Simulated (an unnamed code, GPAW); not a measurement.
**Energy-loss spectra of SnS2 (model structure) at finite momentum**

What would EELS show for SnS2 (model structure) at finite q? The structure is a model built here, which may or may not match a known phase. The cell is first relaxed with the unnamed code.

Program: GPAW 26.7.0. Level of theory: DFT, PBE, plane-wave PAW (GPAW data sets), scalar-relativistic, RPA, finite momentum transfer. Results are calculated unless marked as measured.

Report form: the programs' logs are mostly left out.

## (1) The starting structure

The cell holds 3 atoms: 1 Sn and 2 S. Its edges and angles: a = 3.668 Å, b = 3.668 Å, c = 29.711 Å, α = 90.0°, β = 90.0°, γ = 90.0°. All Ge replaced by Sn in a single layer of GeS2. Vacuum lies along c. The height across the vacuum is the one that the program set for its solve, not the one typed.

## (2) Relaxation

The structure was built or cut out here, so it is relaxed before any spectrum is computed.

This step: DFT, PBE, plane-wave PAW, default files, scalar-relativistic, relaxation (unnamed code).

File input.yaml:

```yaml
crystal:
  lattice:
    - [3.66805766, 0.0, 0.0]
    - [0.0, 3.66805766, 0.0]
    - [0.0, 0.0, 18.80997154]
  atoms:
    - { symbol: Sn, position: [0.0, 0.5, 0.5] }
    - { symbol: S, position: [0.0, 0.0, 0.57856416] }
    - { symbol: S, position: [0.5, 0.5, 0.42143584] }
  periodic: [true, true, false]
kpoints:
  mp_grid: { grid: [6, 6, 1] }
scf:
  occupations: { method: fermi_dirac, width: 0.05 }
hamiltonian:
  xc: pbe
output:
  forces: true
  stress: true
relax:
  f_tol: 0.02
  max_steps: 50
  cell: {}
```

The run is started by

```console
$ dft run input.yaml --threads 1 --pin off --max-ram 4096MiB --backend cpu --events-out ev --progress --plain --runs-dir out
```

Elapsed: 28 s, on 1 thread of Arm Neoverse V1, shared host; peak memory 0.47 GiB.

With the open boundary the program solves in a cell lengthened to 29.7 Å along the normal; volumes below are of that cell.

The steps of the relaxation:

```
step  energy less that of the first step (eV)  largest force component (eV/Å)  volume (Å³)
   1                                   0.0000                          1.2809       399.75
   2                                  -0.1517                          0.2414       411.08
   3                                  -0.1694                          0.0299       421.25
   4                                  -0.1707                          0.0049       425.47
  5*                                  -0.1719                          0.0038       425.47
```

Relaxation steps marked * repeat the geometry before them on a plane-wave basis chosen anew for their cell, so energy and pressure can jump there.

The run keeps the 8 symmetry operations that it works with, so distortions that break them were not tested.

```
cell as run  before  after  change
      a (Å)   3.668  3.784  +3.2 %
      b (Å)   3.668  3.784  +3.2 %
```

The atoms that moved most (Å, along periodic axes as changes of fractional coordinates times the final cell, across vacuum about the mean position):

```
atom     dx     dy      dz  length
  S2  0.000  0.000   0.061   0.061
  S3  0.000  0.000  -0.061   0.061
```

Final coordinates:

```
Sn S
1.0
     3.78419    0.00000    0.00000
     0.00000    3.78419    0.00000
     0.00000    0.00000   29.71116
Sn S
1 2
Direct
  0.00000 0.50000 0.31655
  0.00000 0.00000 0.36833
  0.50000 0.50000 0.26476
```

The relaxation ends with a largest force component of 0.0038 eV/Å.

## (3) Ground state

The self-consistent density comes first; it also tells whether there is a gap, which decides the occupations and the need for a Drude term.

This step: DFT, PBE, plane-wave PAW (GPAW data sets), scalar-relativistic, ground state (GPAW 26.7.0).

The cell differs from the one that the last finished run ended in (c 29.711 → 18.810 Å).

File gs.py:

```python
from ase import Atoms
from ase.dft.bandgap import bandgap
from gpaw import GPAW, PW, FermiDirac

atoms = Atoms(['Sn', 'S', 'S'],
              cell=[[3.784189341600, 0.000000000000, 0.000000000000],
                    [0.000000000000, 3.784189341600, 0.000000000000],
                    [0.000000000000, 0.000000000000, 18.809971540000]],
              scaled_positions=[[0.000000000000, 0.500000000000, 0.500000000000],
                                [1.000000000000, 0.000000000000, 0.581797227200],
                                [0.500000000000, 0.500000000000, 0.418202772800]],
              pbc=[True, True, False])
atoms.calc = GPAW(mode=PW(500), xc='PBE', kpts={'size': (6, 6, 1), 'gamma': True},
                  occupations=FermiDirac(0.05), maxiter=150, txt='gs.txt')
print('energy (eV)', atoms.get_potential_energy())
print('Fermi level (eV)', atoms.calc.get_fermi_level())
print('valence electrons', atoms.calc.get_number_of_electrons())
print('gap (eV)', bandgap(atoms.calc, output=None)[0])
print('direct gap (eV)', bandgap(atoms.calc, direct=True, output=None)[0])
atoms.calc.write('gs.gpw')
```

The run is started by

```console
$ OMP_NUM_THREADS=1 python gs.py
```

Numbers from this step:

* energy: -13.15 eV
* Fermi energy: -2.555 eV
* gap on the k-mesh: 1.429 eV
* direct gap on the mesh: 1.700 eV
* electrons: 26

There is a gap, 1.43 eV on this mesh (points off the mesh can give less).

## (4) Bands for the response

The response needs many more empty bands than the density does.

This step: DFT, PBE, plane-wave PAW (GPAW data sets), scalar-relativistic, bands at fixed density (GPAW 26.7.0).

File nscf.py:

```python
from ase.dft.bandgap import bandgap
from gpaw import GPAW, FermiDirac

calc = GPAW('gs.gpw').fixed_density(kpts={'size': (15, 15, 1), 'gamma': True}, nbands=61, convergence={'bands': 55},
                                    occupations=FermiDirac(0.001), txt='nscf.txt')
print('gap (eV)', bandgap(calc, output=None)[0])
print('direct gap (eV)', bandgap(calc, direct=True, output=None)[0])
print('top band over the Fermi level (eV)', min(calc.get_eigenvalues(kpt=k)[54] for k in range(len(calc.get_ibz_k_points()))) - calc.get_fermi_level())
calc.write('full.gpw', mode='all')
```

The run is started by

```console
$ OMP_NUM_THREADS=1 python nscf.py
```

This step gave:

```
gap on the k-mesh : 1.433 eV
```

## (5) Loss at finite momentum

At finite momentum transfer the loss function −Im 1/ε shows plasmons and single-particle transitions.

This step: DFT, PBE, plane-wave PAW (GPAW data sets), scalar-relativistic, RPA, finite momentum transfer (GPAW 26.7.0).

File eels.py:

```python
import numpy as np
from gpaw.response.df import DielectricFunction

df = DielectricFunction('full.gpw', frequencies={'type': 'nonlinear', 'domega0': 0.03, 'omega2': 8},
                        ecut=60,
                        eta=0.1,
                        nbands=55,
                        truncation='2D',
                        txt='df.txt')
for i, q_c in enumerate([[0.1333333333, 0.0000000000, 0.0000000000], [0.2666666667, 0.0000000000, 0.0000000000], [0.5333333333, 0.0000000000, 0.0000000000]]):
    df.get_eels_spectrum(xc='RPA', q_c=np.array(q_c), filename=f'eels_{i}.csv')
```

The run is started by

```console
$ OMP_NUM_THREADS=1 python eels.py
```

This step gave:

| Quantity | Value |
| --- | --- |
| centre of weight of the strongest loss peak in the window | 11.67 eV |

The loss function −Im 1/ε(q,E) has structure finer than the step of the table below, so its rows give means over 0.5 eV, whole bins alone (the curve runs from 0 to 17.4 eV). Peaks (eV: height): q = 0.22 Å⁻¹ 9.89: 0.689, 12.50: 0.814; q = 0.44 Å⁻¹ 6.76: 0.260, 8.70: 0.318, 14.04: 0.523; q = 0.89 Å⁻¹ 6.99: 0.184, 8.77: 0.165, 14.49: 0.219.

The momentum lies along (1.00, 0.00, 0.00); shown as far as the bands summed reach, 17 eV; for a sheet the height is as the program scales it. Table of loss function −Im 1/ε(q,E) by energy loss; means over each step:

```
energy loss (eV)  q = 0.22 Å⁻¹  q = 0.44 Å⁻¹  q = 0.89 Å⁻¹
             0.5        8.2e-4        3.8e-4        2.1e-4
             1.0       0.00190        8.2e-4        4.5e-4
             1.5       0.00459       0.00148        8.1e-4
             2.0        0.0302       0.00383       0.00158
             2.5        0.0407        0.0138       0.00346
             3.0        0.0291        0.0253        0.0101
             3.5        0.0363        0.0291        0.0169
             4.0        0.0478        0.0284        0.0179
             4.5         0.105        0.0304        0.0227
             5.0         0.166        0.0538        0.0432
             5.5         0.220         0.100        0.0696
             6.0         0.325         0.150        0.0947
             6.5         0.353         0.213         0.125
             7.0         0.363         0.250         0.167
             7.5         0.343         0.213         0.131
             8.0         0.385         0.184         0.120
             8.5         0.488         0.266         0.156
             9.0         0.511         0.279         0.148
             9.5         0.559         0.260         0.135
            10.0         0.662         0.270         0.139
            10.5         0.627         0.321         0.144
            11.0         0.582         0.349         0.169
            11.5         0.602         0.338         0.154
            12.0         0.684         0.364         0.157
            12.5         0.775         0.396         0.169
            13.0         0.723         0.444         0.186
            13.5         0.625         0.457         0.180
            14.0         0.566         0.501         0.198
            14.5         0.452         0.502         0.209
            15.0         0.380         0.444         0.194
            15.5         0.396         0.408         0.177
            16.0         0.358         0.383         0.183
            16.5         0.323         0.353         0.215
            17.0         0.331         0.381         0.239
```

## (6) Summary of results

| Property | Result |
| --- | --- |
| centre of weight of the strongest loss peak in the window (loss at finite momentum, q = 0.22 per Å) | 11.7 eV |

**Reading.** At q = 0.22 Å⁻¹ the loss function has distinct maxima near 7.8 eV, 8.7 eV, 9.9 eV and 12.5 eV. Heights and fine structure depend on the k-mesh and the broadening typed. The window ends at 17 eV, and stronger loss can lie above it. Excitons are missing, and the PBE gap shifts the onset of loss. Besides steps told in other documents, this task had 1 run with a known fault of program or setting; those not told in a step above aren't shown.

[Machine, clock and banner lines and Python warnings are left out of the logs.]

[Logs are printed without paths, hosts, clocks, repeated set-up lines and the standing remarks that a program may print on its own settings, such as how far it seeks lower states.]

[Hosts, paths, dates, database ids (printed as entryN), source tags and the programs' standing remarks are cut or masked in the printed files.]
